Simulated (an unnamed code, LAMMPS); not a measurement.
## Li+ triflate in dimethyl sulfoxide and ethyl methyl carbonate at 330 K (172 atoms): cost and accuracy of settings

Aim: see how far forces, energy, pressure and gap of Li+ triflate in dimethyl sulfoxide and ethyl methyl carbonate at 330 K (172 atoms) move when the settings change, and what each change costs. A setting counts as converged where the r.m.s. difference of forces stays under 1 % of the r.m.s. force.

Main program and level: unnamed code; Kohn-Sham DFT, PBE+D4, PAW (set soft_2), plane waves.

This is a report of a sequence of runs, with most program output left out.

In doubt: warnings of the run leave room for a lower electronic state (step 9), so energies may not be the lowest and differences between runs may mislead.

## 1. Starting point

The cell holds 172 atoms: 37 C, 31 O, 82 H, 10 S, 9 F and 3 Li. Its edges and angles: a = 12.806 Å, b = 12.806 Å, c = 12.806 Å, α = 90.0°, β = 90.0°, γ = 90.0°. 7 dimethyl sulfoxide, 5 ethyl methyl carbonate, 3 Li+, 3 triflate placed at random, at 1.21 g/cm³; overlaps pushed apart, then 10 ps at 550 K with Joung-Cheatham ions (J. Phys. Chem. B 112, 9020 (2008)); MMFF94 bonds, angles, torsions, charges and radii (Halgren, J. Comput. Chem. 17, 490 (1996)) in harmonic and 12-6 forms; charges of ions scaled by 0.8. Snapshot after 30 ps at 330 K and fixed volume.

Limits known from the start: The network of contacts between molecules at the start is that of the classical potential that made the cell, and needn't be the one that DFT or experiment would give. The density was typed from a rule of thumb and may lie off the real one at this temperature. The Brillouin zone is sampled at Γ only, in a cell whose shortest periodic width is 13 Å.

## 2. The classical run that made the cell

A classical potential supplies the starting structure, since it reaches far longer times than DFT.

This step: classical MD, Joung-Cheatham ions (J. Phys. Chem. B 112, 9020 (2008)); MMFF94 bonds, angles, torsions, charges and radii (Halgren, J. Comput. Chem. 17, 490 (1996)) in harmonic and 12-6 forms; charges of ions scaled by 0.8 (LAMMPS 22 Jul 2025 - Update 4).

Input file in.lmp:

```
# Li+ triflate in dimethyl sulfoxide and ethyl methyl carbonate
units real
atom_style full
boundary p p p
bond_style harmonic
angle_style harmonic
dihedral_style opls
improper_style harmonic
special_bonds lj 0 0 0.5 coul 0 0 0.75
read_data data.lmp
neigh_modify delay 0 every 1 check yes one 4000
comm_modify cutoff 12.0
timestep 0.5
thermo_style custom step time temp pe press density
thermo_modify norm yes
# push overlapping molecules apart
pair_style soft 2.6
pair_coeff * * 0.0
variable a equal ramp(1,60)
fix ad all adapt 1 pair soft a * * v_a
velocity all create 550 102656 mom yes dist gaussian
fix lim all nve/limit 0.03
fix lan all langevin 550 550 50 102657 zero yes
thermo 1000
run 3000 post no
unfix ad
pair_style lj/cut/coul/long 9.0
pair_modify mix arithmetic tail yes
pair_coeff 1 1 0.0678 3.3680   # C
pair_coeff 2 2 0.0763 3.0430   # O
pair_coeff 3 3 0.0678 3.4070   # C
pair_coeff 4 4 0.0763 2.9870   # O
pair_coeff 5 5 0.0216 2.5400   # H
pair_coeff 6 6 0.2681 3.6400   # S
# [... 22 lines left out ...]
compute msd all msd com yes
thermo 7500
fix md all nvt temp 330 330 100
run 30000 post no
print "== T330: mean square displacement over the hold $(c_msd[4]:%.2f) A^2"
unfix md
uncompute msd
write_dump all custom T330.dump id type xs ys zs modify sort id
```

On the command line:

```sh
lmp -in in.lmp -log none -nocite
```

The input also reads data.lmp (atoms, bonds and types; not printed here).

## 3. Plane-wave single point

This run is the reference for what follows, at a cutoff of 420 eV.

Input file input.yaml:

```yaml
crystal:
  lattice:
    - [12.80622, 0.0, 0.0]
    - [0.0, 12.80622, 0.0]
    - [0.0, 0.0, 12.80622]
  atoms:
    - { symbol: C, position: [0.25103, 0.3058, 0.22263] }
    - { symbol: C, position: [0.15625, 0.37942, 0.20911] }
    - { symbol: O, position: [0.07427, 0.33276, 0.26555] }
    - { symbol: C, position: [0.01541, 0.39067, 0.33197] }
    - { symbol: O, position: [0.03104, 0.48231, 0.35038] }
    - { symbol: O, position: [0.94448, 0.32784, 0.37853] }
    - { symbol: C, position: [0.88685, 0.37261, 0.45999] }
    - { symbol: H, position: [0.25195, 0.24266, 0.16333] }
    - { symbol: H, position: [0.31996, 0.34617, 0.20567] }
    - { symbol: H, position: [0.26052, 0.2797, 0.30951] }
    - { symbol: H, position: [0.17766, 0.4544, 0.24694] }
    - { symbol: H, position: [0.13161, 0.38857, 0.12642] }
    - { symbol: H, position: [0.82968, 0.32454, 0.49461] }
    - { symbol: H, position: [0.9361, 0.39505, 0.52438] }
    - { symbol: H, position: [0.84224, 0.44163, 0.43768] }
    - { symbol: C, position: [0.6645, 0.5158, 0.27805] }
    - { symbol: C, position: [0.57836, 0.48256, 0.35148] }
    - { symbol: O, position: [0.58448, 0.37139, 0.38006] }
    - { symbol: C, position: [0.5726, 0.30545, 0.29843] }
    - { symbol: O, position: [0.54375, 0.33592, 0.21257] }
    - { symbol: O, position: [0.57796, 0.20594, 0.33195] }
    - { symbol: C, position: [0.51768, 0.13764, 0.26335] }
    - { symbol: H, position: [0.68357, 0.6003, 0.2859] }
    - { symbol: H, position: [0.7386, 0.4783, 0.3014] }
    - { symbol: H, position: [0.64999, 0.49148, 0.1995] }
    - { symbol: H, position: [0.56717, 0.52835, 0.4219] }
    - { symbol: H, position: [0.50262, 0.49299, 0.30758] }
    - { symbol: H, position: [0.4818, 0.08224, 0.31642] }
    - { symbol: H, position: [0.46285, 0.17682, 0.20683] }
    - { symbol: H, position: [0.57357, 0.09194, 0.2168] }
    - { symbol: C, position: [0.96927, 0.97808, 0.46687] }
    - { symbol: C, position: [0.99294, 0.07427, 0.4022] }
    [... 134 atom lines left out ...]
    - { symbol: F, position: [0.96313, 0.49964, 0.11135] }
    - { symbol: F, position: [0.84312, 0.60914, 0.05251] }
    - { symbol: F, position: [0.99586, 0.60781, 0.98567] }
    - { symbol: Li, position: [0.98918, 0.64229, 0.39782] }
    - { symbol: Li, position: [0.94447, 0.95167, 0.09783] }
    - { symbol: Li, position: [0.51013, 0.35431, 0.07389] }
kpoints:
  mp_grid: { grid: [1, 1, 1] }
hamiltonian:
  xc: pbe
  dispersion: d4
scf:
  occupations: { method: fixed }
output:
  forces: true
  stress: true
  populations: true
  dos:
    method: { smearing: { sigma: 0.15 } }
    de: 0.1
    projected: { site_lists: { C: [C], F: [F], H: [H], Li: [Li], O: [O] } }
  eigenvalues: true
  write_density: true
  write_potential: true
  volumetric_format: npy
  elf: true
```

On the command line:

```sh
dft run input.yaml --threads 8 --pin off --max-ram 15872MiB --backend cpu --events-out ev --progress --plain --runs-dir out
```

The job ended after 13 s (8 threads of Intel Xeon 6975P-C (Granite Rapids), shared host; peak memory 3 GiB; 85 s of CPU time).

The program notes that the exchange-correlation potential is rough where the density is thin.

Numbers from this run:

- free energy: -45085.6230 eV
- free energy per atom: -262.1257 eV/atom
- SCF cycles: 10
- pressure: 0.4888 GPa
- r.m.s. force component: 0.8354 eV/Å
- longest force: 3.554 eV/Å
- Fermi energy: -0.2429 eV
- gap (highest filled to lowest empty level): 3.785 eV
- spilling of the projection: 0.01547

The r.m.s. force component of 0.84 eV/Å and the pressure of 0.49 GPa set the scale for the differences below.

## 4. Functional PBE0+D4

PBE0 mixes in a quarter of exact exchange at all ranges. Besides, the parameters of the dispersion term change with the functional.

This step: Kohn-Sham DFT, PBE0+D4, PAW (set soft_2), plane waves (unnamed code).

input.yaml, the sections that differ from step 3:

```yaml
hamiltonian:
  xc: pbe0
  dispersion: d4
output:
  forces: true
  stress: true
  populations: true
  dos:
    method: { smearing: { sigma: 0.1 } }
    de: 0.1
    projected: { site_lists: { C: [C], F: [F], H: [H], Li: [Li], O: [O] } }
  eigenvalues: true
# crystal, kpoints, scf: as in step 3
```

Elapsed: 3 min, on 8 threads; peak memory 7.3 GiB; 22 min of CPU time.

The program notes that the exchange threshold is loose for the stress and the SCF threshold is loose for the stress.

Forces differ from the reference by 343 meV/Å r.m.s., 41 % of their size; the pressure by -2.9 GPa and the gap by +2.4 eV. It took 3 min and 20 cycles; the reference's time can't be set against it, since the two runs asked for unlike analyses.

## 5. Cutoff 200 eV

A lower cutoff means fewer plane waves; the question is what that does to the forces. It goes from 420 to 200 eV.

This step: Kohn-Sham DFT, PBE+D4, PAW (set soft_2), plane waves (unnamed code).

input.yaml, the sections that differ from step 4:

```yaml
hamiltonian:
  xc: pbe
  dispersion: d4
output:
  forces: true
  stress: true
  populations: true
  dos:
    method: { smearing: { sigma: 0.08 } }
    de: 0.1
    projected: { site_lists: { C: [C], F: [F], H: [H], Li: [Li], O: [O] } }
  eigenvalues: true
basis:
  ecutwfc: "200 eV"
# crystal, kpoints, scf: as in step 4
```

Run time: 5.3 s. Hardware: 8 threads; peak memory 1.4 GiB.

The program notes that the cutoff lies under the one recommended for these potentials.

Forces differ from the reference by 602 meV/Å r.m.s., 72 % of their size, far over a tolerance of 1 %; the energy by +2225 meV/atom, the pressure by +1.0 GPa and the gap by +0.016 eV. The setting is coarser than the default on purpose.

## 6. Support functions medium

With localised support functions most steps grow linearly with size, though the diagonalisation grows faster unless the density matrix is cut; this run measures error and cost at this size. Besides, the program derives a nominal cutoff of 631 eV for this run, against the reference's 420.

This step: Kohn-Sham DFT, PBE+D4, PAW (set soft_2), localised support functions (medium) (unnamed code).

Changes to input.yaml since step 5:

```diff
@@ -14,2 +14,4 @@
   occupations: { method: fixed }
+  eigensolver: { kind: { support_functions: { accuracy: medium } } }
+  max_iter: 150
 output:
@@ -23,3 +25 @@
   eigenvalues: true
-basis:
-  ecutwfc: "200 eV"
```

Elapsed: 81 s, on 8 threads; peak memory 4.4 GiB; 10 min of CPU time.

The program notes that the band table was not solved further than the SCF left it and it switched symmetry off.

Keys that differ from the reference: support_functions.accuracy = "medium" and scf.max_iter = 150.

Forces differ from the reference by 5.5 meV/Å r.m.s., 0.66 % of their size, within a tolerance of 1 %; the energy by -4.5 meV/atom and the pressure by -0.025 GPa. It took 81 s and 17 cycles; the reference's time can't be set against it, since the two runs asked for unlike analyses.

## 7. Cutoff 600 eV

The basis is enlarged, to see how much basis error the reference still holds. It goes from 420 to 600 eV.

This step: Kohn-Sham DFT, PBE+D4, PAW (set soft_2), plane waves (unnamed code).

input.yaml, the sections that differ from step 6:

```yaml
scf:
  occupations: { method: fixed }
output:
  forces: true
  stress: true
  populations: true
  dos:
    method: { smearing: { sigma: 0.15 } }
    de: 0.1
    projected: { site_lists: { C: [C], F: [F], H: [H], Li: [Li], O: [O] } }
  eigenvalues: true
basis:
  ecutwfc: "600 eV"
# crystal, kpoints, hamiltonian: as in step 6
```

It took 16 s on 8 threads; peak memory 4.8 GiB; 2 min of CPU time.

Forces differ from the reference by 4.7 meV/Å r.m.s., 0.56 % of their size, within a tolerance of 1 %; the energy by -3.6 meV/atom and the pressure by -0.022 GPa.

## 8. Norm-conserving potentials (1320 eV)

Another set of potentials is tried, to see how much of the result hangs on them. Both sets freeze the same number of core electrons. Besides, the cutoff goes from 420 to 1320 eV.

This step: Kohn-Sham DFT, PBE+D4, norm-conserving pseudopotentials, plane waves (unnamed code).

Changes to input.yaml since step 7:

```diff
@@ -12,2 +12,3 @@
   dispersion: d4
+  pseudopotentials: { kind: nc }
 scf:
@@ -23,3 +24 @@
   eigenvalues: true
-basis:
-  ecutwfc: "600 eV"
```

The job ended after 79 s (8 threads; peak memory 12 GiB; 9.8 min of CPU time).

Forces differ from the reference by 17 meV/Å r.m.s., 2.0 % of their size; the gap by -0.017 eV. It took 79 s and 16 cycles; the reference's time can't be set against it, since the two runs asked for unlike analyses.

## 9. Charge -1 (smearing 0.025 eV, spin polarised)

One electron is added with the atoms held, which probes the frontier levels; spin is allowed. Besides, the occupations change to fermi-dirac smearing of 0.025 eV.

This step: Kohn-Sham DFT, PBE+D4, PAW (set soft_2), plane waves (unnamed code).

input.yaml, the sections that differ from step 8:

```yaml
total_charge: -1
hamiltonian:
  xc: pbe
  dispersion: d4
scf:
  occupations: { method: fermi_dirac, width: 0.025 }
  lower_state_search: "off"
output:
  forces: true
  stress: true
  populations: true
  dos:
    method: { smearing: { sigma: 0.15 } }
    de: 0.1
    projected: { site_lists: { C: [C], F: [F], H: [H], Li: [Li], O: [O] } }
  eigenvalues: true
  write_density: true
  write_potential: true
  volumetric_format: npy
magnetization:
  spin_polarized: true
# crystal, kpoints: as in step 8
```

It took 41 s on 8 threads; peak memory 5.1 GiB; 5.1 min of CPU time.

The program notes that spin was on with no starting moments. Further notices: negative dielectric reading.

Keys that differ from the reference: magnetization.spin_polarized = true, scf.lower_state_search = "off", scf.occupations.method = "fermi_dirac", scf.occupations.width = 0.025 and total_charge = -1.

Forces differ from the reference by 142 meV/Å r.m.s., 17 % of their size. It took 41 s and 37 cycles; the reference's time can't be set against it, since the two runs asked for unlike analyses. The charged cell sits on a uniform background, and 5 levels, counted over both spins, are partly filled, with a moment of 0.73 μB; smearing, self-interaction or a start without moments can each leave the charge so.

The run gave:

```
free energy                             : -45081.8273 eV
free energy per atom                    : -262.1036 eV/atom
SCF cycles                              : 37
pressure                                : 0.6387 GPa
r.m.s. force component                  : 0.8095 eV/Å
longest force                           : 3.486 eV/Å
Fermi energy                            : 4.004 eV
levels partly filled by over 2 per cent : 5
total moment                            : 0.7281 μB
absolute moment                         : 0.7678 μB
spilling of the projection              : 0.0157
```

Length of the force by element and coordination:

```csv
element,coordination,atoms,mean length of the force (eV/Å),spread,least,most
C,all,37,1.70,0.688,0.667,3.36
C,3,5,1.14,0.275,0.718,1.54
C,4,32,1.79,0.692,0.667,3.36
F,all,9,0.926,0.386,0.435,1.63
H,all,82,1.02,0.579,0.118,2.49
Li,all,3,0.559,0.160,0.358,0.749
O,all,31,1.17,0.636,0.208,2.73
O,1,9,1.16,0.670,0.330,2.61
O,2,22,1.17,0.622,0.208,2.73
S,all,10,1.70,0.852,0.478,3.49
S,3,7,1.60,0.940,0.478,3.49
S,4,3,1.94,0.522,1.21,2.37
```

Löwdin charges by element and coordination (they lack the spilled electrons, 0.050 e an atom on average):

```csv
element,coordination,atoms,mean charge (e),spread,least,most
C,all,37,-0.182,0.482,-0.631,0.707
C,3,5,0.685,0.0232,0.643,0.707
C,4,32,-0.318,0.364,-0.631,0.652
F,all,9,-0.226,0.0203,-0.258,-0.191
H,all,82,0.204,0.0172,0.170,0.252
Li,all,3,0.743,0.0043,0.737,0.748
O,all,31,-0.573,0.24,-0.819,-0.247
O,1,9,-0.743,0.111,-0.806,-0.435
O,2,22,-0.503,0.244,-0.819,-0.247
S,all,10,1.52,0.514,1.12,2.33
S,3,7,1.19,0.0396,1.12,1.22
S,4,3,2.30,0.0161,2.29,2.33
```

States in the cell by windows of 1 eV, zero at the Fermi level; the larger projections on atomic orbitals stand beside the total:

```csv
from (eV),to (eV),total up,total down,O p,C p,H s,F p
-14,-13,13.9,13.9,2.1,5.5,3.4,8.0
-13,-12,9.0,9.1,6.2,5.2,2.0,0.7
-12,-11,10.1,10.0,9.7,5.4,1.2,0.5
-11,-10,30.9,30.8,13.3,19.8,8.7,9.2
-10,-9,32.9,32.9,14.0,19.8,8.6,14.7
-9,-8,28.3,28.3,9.8,22.5,11.7,8.7
-8,-7,23.0,23.1,17.8,12.9,9.2,0.2
-7,-6,22.9,22.6,33.0,5.8,3.6,1.0
-6,-5,14.6,14.8,22.9,3.6,1.0,0.3
-5,-4,8.7,8.7,11.2,1.3,0.5,0.0
-4,-1,0.0,0.0,0.0,0.0,0.0,0.0
-1,0,1.3,0.6,0.4,0.6,0.2,0.0
0,1,19.2,19.9,5.3,8.5,5.0,0.1
1,2,21.1,21.2,3.0,8.8,7.1,1.0
2,3,23.5,23.5,2.7,9.5,9.1,1.1
3,4,28.2,28.2,2.8,9.8,12.3,0.5
4,5,28.0,28.0,2.1,9.4,11.0,0.9
```

Between -26 and -14 eV lie 119 more states.

The stored curve holds about 510 of the 549 electrons; the rest, give or take the few that broadening carries across the Fermi level, lie in deeper levels below its range.

Not all projections were asked for or kept, so they needn't add up to the total.

The levels nearest the highest filled one (over half full), pooled over k-points and spins:

```csv
level less the highest filled one (eV),occupation
-0.129,1
-0.127,1
-0.104,1
-0.102,1
-0.0022,1
0,1
4.32,0.471
4.33,0.322
4.37,0.107
4.38,0.058
4.41,0.026
4.43,0.011
```

Spin density in the bc plane at fractional x = 0.000, with atoms of C and O and H and F and S and Li within 0.2 Å of it.

Ten even steps from '0' (-0.40 × 1e-3 e/Å³) to '9' (3.11 × 1e-3 e/Å³), each cell a mean:
```
111111111111111111111421111111111111
111111111111111111111111111111111111
111111111111122222221111111211111111
111111111111222222222111111111111111
111111111112222233332211111111111111
111111111112222322221111111111111111
111111111112222221100001111111111111
111111111112222210110001111111111111
111111111111222111111111111111111111
111111111111111111111111111111111111
111111111111111111111111111111111111
111111111111111111111111111111111111
011111111111111111111111111111111111
111211111111111111111111111111111111
111221111111111111111111111111111111
111111111111123113311111111111111111
111111111111159511111111111111111111
111111111111123211111111111111111111
111111111111111111111111112111111110
121011111111111111111112112211111110
111111111111111111111122311111111111
111111111111111111111111111111111111
111111111111111111111111111111111111
111111111111111111111211111111111111
```
Columns run along b (12.8 Å), rows up along c (12.8 Å). Atoms in or near the plane, at fractional coordinates: C at (0.39, 0.33), C at (0.07, 0.40), O at (0.01, 0.20), H at (0.91, 0.43), H at (0.98, 0.54), H at (0.15, 0.46), O at (0.99, 0.96), F at (0.77, 0.91), S at (0.70, 0.17), F at (0.61, 0.99), Li at (0.64, 0.40).

Electrostatic potential energy in the bc plane at fractional x = 0.000, with atoms of C and O and H and F and S and Li within 0.2 Å of it. With pseudopotentials it is smooth inside the atoms' cores, unlike the true potential.

Values in eV, 13 rows by 16 columns, each cell a mean:
```
-25   6   6   5   5   5   5   5   4 -21 -12  -1 -16   1   3 -29
-16   4   6   5   5   5   5   5   5   5   5  -5 -29  -7 -13 -35
 -8   5   5   5   5   5   5   5   3   4   5   4   2   1  -7 -25
  5   5   5   5   5   5   4   2  -8  -6   4   4   5   5   5   4
  5   5   5   5   5   5   4   3   0  -1   4   5   5   5   6   5
 -1   5   4   5   5   4   4   4   5   5   5   6   5   5   5  -6
-11   0 -11   3   5   4   3   5   5   4   3   5   5   5   0 -25
-19 -35 -11   4   4  -1  -2   0   3  -5 -22  -1   5   4 -13 -10
 -2 -10   3   5   3 -16 -37 -27  -9   1  -6   2   5   5   5   4
-10   3   5   6   5   0  -6   2   5   5   0  -3   2   5   5   1
-31   1   6   6   6   5   5   4   4   2 -21 -36 -13   4   5  -9
  3   6   6   5   4   3   5  -8 -17  -6 -10 -21  -4   4   2  -2
  0   6   6   5   4   4   5   5   1 -21 -11   3   5   5   4  -2
```
Columns run along b (12.8 Å; values clipped at the 3rd and 97th percentile), rows up along c (12.8 Å). Atoms in or near the plane, at fractional coordinates: C at (0.39, 0.33), C at (0.07, 0.40), O at (0.01, 0.20), H at (0.91, 0.43), H at (0.98, 0.54), H at (0.15, 0.46), O at (0.99, 0.96), F at (0.77, 0.91), S at (0.70, 0.17), F at (0.61, 0.99), Li at (0.64, 0.40).

(Part 1 of 2 ends here.)

[Logs are printed without paths, hosts, clocks, repeated set-up lines and the standing remarks that a program may print on its own settings, such as how far it seeks lower states.]

[Hosts, paths, dates, database ids (printed as entryN), source tags and the programs' standing remarks are cut or masked in the printed files.]

[The MMFF94 radii named for the starting cell were scaled by 0.96; in molecules described by MMFF94, hydrogen bound to N, O or S took a small fixed 12-6 site in their place.]
